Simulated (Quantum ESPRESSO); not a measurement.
# MgS (Niningerite): phonons by level of theory

Wanted: the same phonon run on MgS (Niningerite) at several levels.

Calculated with Quantum ESPRESSO 7.5; DFT LDA, scalar-relativistic, plane waves, PseudoDojo norm-conserving pseudopotentials.

## 1. The starting structure

Symmetry: Fm-3m, No. 225, cubic system. The conventional cell has a = 5.203 Å, b = 5.203 Å, c = 5.203 Å, α = 90.00°, β = 90.00°, γ = 90.00°. Nearest to Mg lie 6 S at 2.60 Å. Nearest to S lie 6 Mg at 2.60 Å. Farther neighbours and most contacts between anions are not listed.

## 2. A probe with smearing

A cheap run with smearing and empty bands tells whether the crystal has a gap, which decides between fixed occupations and smearing later on.

probe.in

```
&control
   calculation = 'scf'
   prefix = 'x'
   outdir = './tmp'
   pseudo_dir = './pseudo'
   tprnfor = .true.
   tstress = .true.
   verbosity = 'high'
/
&system
   ibrav = 0
   nat = 2
   ntyp = 2
   ecutwfc = 84.0
   occupations = 'smearing'
   smearing = 'gaussian'
   degauss = 0.01
/
&electrons
   conv_thr = 1.0d-07
   mixing_beta = 0.7
   electron_maxstep = 100
/
ATOMIC_SPECIES
 Mg     24.3050  Mg.upf
 S      32.0600  S.upf
CELL_PARAMETERS angstrom
     0.000000000    2.601650000    2.601650000
     2.601650000    0.000000000    2.601650000
     2.601650000    2.601650000    0.000000000
ATOMIC_POSITIONS crystal
 Mg     0.000000000   0.000000000   0.000000000
 S      0.500000000   0.500000000   0.500000000
K_POINTS automatic
 6 6 6 0 0 0
```

Started as:

```console
> OMP_NUM_THREADS=1 mpirun -n 4 pw.x -nk 4 -in probe.in > probe.out
```

The program printed:

```text
[banners, grids, parts of the stress and lines that vanish by symmetry left out]
Program PWSCF v.7.5
     Message from routine setup:
     using ibrav=0 with symmetry is DISCOURAGED, use correct ibrav instead
[...]
kinetic-energy cutoff     =      84.0000  Ry
     charge density cutoff     =     336.0000  Ry
     scf convergence threshold =      1.0E-07
[...]
Exchange-correlation= SLA  PW   NOGX NOGC
                           (   1   4   0   0   0   0   0)
[...]
48 Sym. Ops., with inversion, found
[...]
(     0          1          0      )
                  (     0          0          1      )
[...]
( -0.0000000  1.0000000  0.0000000 )
                  ( -0.0000000  0.0000000  1.0000000 )
[...]
(     1          0         -1      )
                  (     0          0         -1      )
[...]
(  0.0000000 -1.0000000 -0.0000000 )
[...]
(    -1          1          0      )
                  (     0          1         -1      )
[...]
( -1.0000000  0.0000000 -0.0000000 )
                  ( -0.0000000  1.0000000 -0.0000000 )
[...]
number of k points=    16  Gaussian smearing, width (Ry)=  0.0100
[...]
End of self-consistent calculation
[...]
the Fermi energy is     7.9961 ev
!    total energy              =    -140.89756117 Ry
[...]
convergence has been achieved in   6 iterations
[...]
atom    1 type  1   force =     0.00000000    0.00000000    0.00000000
     atom    2 type  2   force =    -0.00000000    0.00000000    0.00000000
[...]
Total force =     0.000000     Total SCF correction =     0.000000
[...]
total   stress  (Ry/bohr**3)                   (kbar)     P=      -31.47
[...]
XML data file, charge density, pseudopotentials, collected wavefunctions

   JOB DONE.
```

Elapsed: 5.7 s, on 4 MPI ranks of Intel Xeon at 2.70GHz, shared host.

Read from the output:

| Quantity | Value |
| --- | --- |
| volume per atom | 17.61 Å³ |
| pressure | -3.147 GPa |
| gap on the k-mesh | 2.559 eV |

A gap of 2.6 eV opens on this mesh, so the crystal is taken as an insulator; the start stands at -3.1 GPa.

## 3. Relaxing the cell and atoms

The relaxation runs at a cutoff a fifth above that of the response, since stress converges more slowly with the basis than frequencies do. Forces and stress are brought to rest with tight thresholds.

relax.in

```
&control
   calculation = 'vc-relax'
   prefix = 'x'
   outdir = './tmp'
   pseudo_dir = './pseudo'
   tprnfor = .true.
   tstress = .true.
   forc_conv_thr = 2.0d-05
   etot_conv_thr = 1.0d-07
   nstep = 40
/
&system
   ibrav = 0
   nat = 2
   ntyp = 2
   ecutwfc = 101
   occupations = 'fixed'
   nbnd = 10
/
&electrons
   conv_thr = 1.0d-11
   mixing_beta = 0.7
   electron_maxstep = 100
/
&ions
/
&cell
   press_conv_thr = 0.2
/
ATOMIC_SPECIES
 Mg     24.3050  Mg.upf
 S      32.0600  S.upf
CELL_PARAMETERS angstrom
     0.000000000    2.601650000    2.601650000
     2.601650000    0.000000000    2.601650000
     2.601650000    2.601650000    0.000000000
ATOMIC_POSITIONS crystal
 Mg     0.000000000   0.000000000   0.000000000
 S      0.500000000   0.500000000   0.500000000
K_POINTS automatic
 6 6 6 0 0 0
```

Started as:

```console
> OMP_NUM_THREADS=1 mpirun -n 4 pw.x -nk 4 -in relax.in > relax.out
```

The program printed:

```text
[banners, grids, parts of the stress and lines that vanish by symmetry left out]
[banner, memory and clock lines left out]
Program PWSCF v.7.5

[...]
kinetic-energy cutoff     =     101.0000  Ry
     charge density cutoff     =     404.0000  Ry
     scf convergence threshold =      1.0E-11
[...]
energy convergence thresh.=      1.0E-07
     force convergence thresh. =      2.0E-05
     press convergence thresh. =      2.0E-01
     Exchange-correlation= SLA  PW   NOGX NOGC
                           (   1   4   0   0   0   0   0)
[...]
48 Sym. Ops., with inversion, found
[...]
number of k points=    16
[...]
End of self-consistent calculation
[...]
highest occupied, lowest unoccupied level (ev):     6.1711    8.7305
!    total energy              =    -140.89759393 Ry
[...]
convergence has been achieved in  10 iterations
[...]
atom    1 type  1   force =    -0.00000000    0.00000000   -0.00000000
     atom    2 type  2   force =     0.00000000    0.00000000   -0.00000000
     Total force =     0.000000     Total SCF correction =     0.000000
[...]
total   stress  (Ry/bohr**3)                   (kbar)     P=      -31.42
[...]
number of bfgs steps    =   0
[...]
CELL_PARAMETERS (angstrom)
[...]
ATOMIC_POSITIONS (crystal)
Mg               0.0000000000       -0.0000000000        0.0000000000
S                0.5000000000        0.5000000000        0.5000000000
[...]
New effective cutoffs (rho, wfc):  407.35  102.08
[...]
End of self-consistent calculation
[...]
highest occupied, lowest unoccupied level (ev):     6.3580    8.9508
!    total energy              =    -140.89825536 Ry
[...]
convergence has been achieved in   6 iterations
[...]
atom    1 type  1   force =     0.00000000    0.00000000    0.00000000
     atom    2 type  2   force =     0.00000000    0.00000000    0.00000000
     Total force =     0.000000     Total SCF correction =     0.000000
[...]
total   stress  (Ry/bohr**3)                   (kbar)     P=      -19.79
[...]
number of bfgs steps    =   1
[...]
CELL_PARAMETERS (angstrom)
[...]
ATOMIC_POSITIONS (crystal)
Mg               0.0000000000       -0.0000000000        0.0000000000
S                0.5000000000        0.5000000000        0.5000000000
[...]
New effective cutoffs (rho, wfc):  414.00  103.74
[...]
End of self-consistent calculation
[...]
highest occupied, lowest unoccupied level (ev):     6.6464    9.2891
!    total energy              =    -140.89865277 Ry
[...]
convergence has been achieved in   7 iterations
[...]
atom    1 type  1   force =     0.00000000    0.00000000    0.00000000
     atom    2 type  2   force =     0.00000000    0.00000000    0.00000000
     Total force =     0.000000     Total SCF correction =     0.000000
[...]
total   stress  (Ry/bohr**3)                   (kbar)     P=       -0.67
[...]
number of bfgs steps    =   2
[...]
CELL_PARAMETERS (angstrom)
[...]
ATOMIC_POSITIONS (crystal)
[...]
New effective cutoffs (rho, wfc):  414.23  103.80
[...]
End of self-consistent calculation
[...]
highest occupied, lowest unoccupied level (ev):     6.6565    9.3010
!    total energy              =    -140.89865319 Ry
[...]
convergence has been achieved in   6 iterations
[...]
atom    1 type  1   force =    -0.00000000   -0.00000000   -0.00000000
     atom    2 type  2   force =     0.00000000    0.00000000    0.00000000
     Total force =     0.000000     Total SCF correction =     0.000000
[...]
total   stress  (Ry/bohr**3)                   (kbar)     P=        0.03
[...]
number of bfgs steps    =   3
[...]
small trust_radius: resetting bfgs history
[...]
CELL_PARAMETERS (angstrom)
[...]
ATOMIC_POSITIONS (crystal)
[...]
New effective cutoffs (rho, wfc):  414.22  103.80
[...]
End of self-consistent calculation
[...]
highest occupied, lowest unoccupied level (ev):     6.6564    9.3008
!    total energy              =    -140.89865319 Ry
[...]
convergence has been achieved in   3 iterations
[...]
atom    1 type  1   force =     0.00000000    0.00000000   -0.00000000
     atom    2 type  2   force =    -0.00000000   -0.00000000   -0.00000000
     Total force =     0.000000     Total SCF correction =     0.000000
[...]
total   stress  (Ry/bohr**3)                   (kbar)     P=        0.02
[...]
bfgs converged in   5 scf cycles and   4 bfgs steps
[...]
End of BFGS Geometry Optimization
     Final enthalpy           =    -140.8986531910 Ry
     File ./tmp/x.bfgs deleted, as requested
[...]
CELL_PARAMETERS (angstrom)
[...]
ATOMIC_POSITIONS (crystal)
Mg              -0.0000000000       -0.0000000000       -0.0000000000
S                0.5000000000        0.5000000000        0.5000000000
[...]
Final scf calculation at the relaxed structure.
[...]
kinetic-energy cutoff     =     101.0000  Ry
     charge density cutoff     =     404.0000  Ry
     scf convergence threshold =      1.0E-13
[...]
press convergence thresh. =      2.0E-01
     Exchange-correlation= SLA  PW   NOGX NOGC
                           (   1   4   0   0   0   0   0)
[...]
48 Sym. Ops., with inversion, found
[...]
number of k points=    16
[...]
End of self-consistent calculation
[...]
highest occupied, lowest unoccupied level (ev):     6.6564    9.3008
!    total energy              =    -140.89865104 Ry
[...]
convergence has been achieved in  11 iterations
[...]
atom    1 type  1   force =     0.00000000   -0.00000000   -0.00000000
     atom    2 type  2   force =     0.00000000    0.00000000    0.00000000
     Total force =     0.000000     Total SCF correction =     0.000000
[...]
total   stress  (Ry/bohr**3)                   (kbar)     P=       -0.00
[...]
XML data file, charge density, pseudopotentials, collected wavefunctions
```

Elapsed: 23 s, on 4 MPI ranks; 91 s of CPU time.

The steps of the relaxation:

| step | energy less that of the first step (eV) | largest force (eV/Å) | pressure (GPa) | volume (Å³) |
| --- | --- | --- | --- | --- |
| 1 | 0.0000 | 0.0000 | -3.14 | 35.22 |
| 2 | -0.0090 | 0.0000 | -1.98 | 34.66 |
| 3 | -0.0144 | 0.0000 | -0.07 | 33.83 |
| 4 | -0.0144 | 0.0000 | 0.00 | 33.80 |
| 5 | -0.0144 | 0.0000 | 0.00 | 33.80 |
| 6 | -0.0144 | 0.0000 | 0.00 | 33.80 |

| conventional cell, symmetrised | before | after | change |
| --- | --- | --- | --- |
| a (Å) | 5.203 | 5.132 | -1.4 % |
| b (Å) | 5.203 | 5.132 | -1.4 % |
| c (Å) | 5.203 | 5.132 | -1.4 % |
| volume (Å³/atom) | 17.61 | 16.90 | -4.0 % |

Final coordinates:

```cif
data_structure
_symmetry_space_group_name_H-M 'P 1'
_symmetry_Int_Tables_number 1
_cell_length_a 3.6292
_cell_length_b 3.6292
_cell_length_c 3.6292
_cell_angle_alpha 60.000
_cell_angle_beta 60.000
_cell_angle_gamma 60.000
_cell_volume 33.80
loop_
_atom_site_label
_atom_site_type_symbol
_atom_site_fract_x
_atom_site_fract_y
_atom_site_fract_z
_atom_site_occupancy
Mg1 Mg 0.00000 0.00000 0.00000 1
S2 S 0.50000 0.50000 0.50000 1
```

The last row of the table of steps is pw.x's closing run on a basis chosen anew for the final cell, so its energy can jump.

Numbers from this step:

```
volume per atom   : 16.90 Å³
pressure          : 0 GPa
gap on the k-mesh : 2.644 eV
```

The volume changes by -4.0 % from the cell with which this run began.

## 4. Ground state

Perturbation theory inherits every error of the wavefunctions, so the threshold is set near the limit of the arithmetic. With a gap, occupations are fixed, which also allows the response to an electric field.

scf.in

```
&control
   calculation = 'scf'
   prefix = 'x'
   outdir = './tmp'
   pseudo_dir = './pseudo'
   tprnfor = .true.
   tstress = .true.
/
&system
   ibrav = 0
   nat = 2
   ntyp = 2
   ecutwfc = 84.0
   occupations = 'fixed'
   nbnd = 10
/
&electrons
   conv_thr = 1.0d-12
   mixing_beta = 0.7
   electron_maxstep = 100
/
ATOMIC_SPECIES
 Mg     24.3050  Mg.upf
 S      32.0600  S.upf
CELL_PARAMETERS angstrom
     0.000000000    2.566206456    2.566206456
     2.566206456    0.000000000    2.566206456
     2.566206456    2.566206456    0.000000000
ATOMIC_POSITIONS crystal
 Mg     0.000000000   0.000000000   0.000000000
 S      0.500000000   0.500000000   0.500000000
K_POINTS automatic
 6 6 6 0 0 0
```

Started as:

```console
> OMP_NUM_THREADS=1 mpirun -n 4 pw.x -nk 4 -in scf.in > scf.out
```

The program printed:

```text
[banners, grids, parts of the stress and lines that vanish by symmetry left out]
[banner, memory and clock lines left out]
Program PWSCF v.7.5

[...]
kinetic-energy cutoff     =      84.0000  Ry
     charge density cutoff     =     336.0000  Ry
     scf convergence threshold =      1.0E-12
[...]
Exchange-correlation= SLA  PW   NOGX NOGC
                           (   1   4   0   0   0   0   0)
[...]
48 Sym. Ops., with inversion, found
[...]
number of k points=    16
[...]
End of self-consistent calculation
[...]
highest occupied, lowest unoccupied level (ev):     6.6564    9.3009
!    total energy              =    -140.89861756 Ry
[...]
convergence has been achieved in  11 iterations
[...]
atom    1 type  1   force =     0.00000000    0.00000000    0.00000000
     atom    2 type  2   force =    -0.00000000   -0.00000000    0.00000000
     Total force =     0.000000     Total SCF correction =     0.000000
[...]
total   stress  (Ry/bohr**3)                   (kbar)     P=       -0.15
[...]
XML data file, charge density, pseudopotentials, collected wavefunctions
```

Run time: 9 s. Hardware: 4 MPI ranks; 29 s of CPU time.

Numbers from this step:

```
pressure          : -0.015 GPa
gap on the k-mesh : 2.645 eV
```

The cell stands at -0.015 GPa, close enough for phonons.

(Part 1 of 3 ends here.)

[Host names and launcher messages were left out of these logs when they were recorded.]

[Logs are printed without paths, hosts, clocks, repeated set-up lines and the standing remarks that a program may print on its own settings, such as how far it seeks lower states.]

[Hosts, paths, dates, database ids (printed as entryN), source tags and the programs' standing remarks are cut or masked in the printed files.]
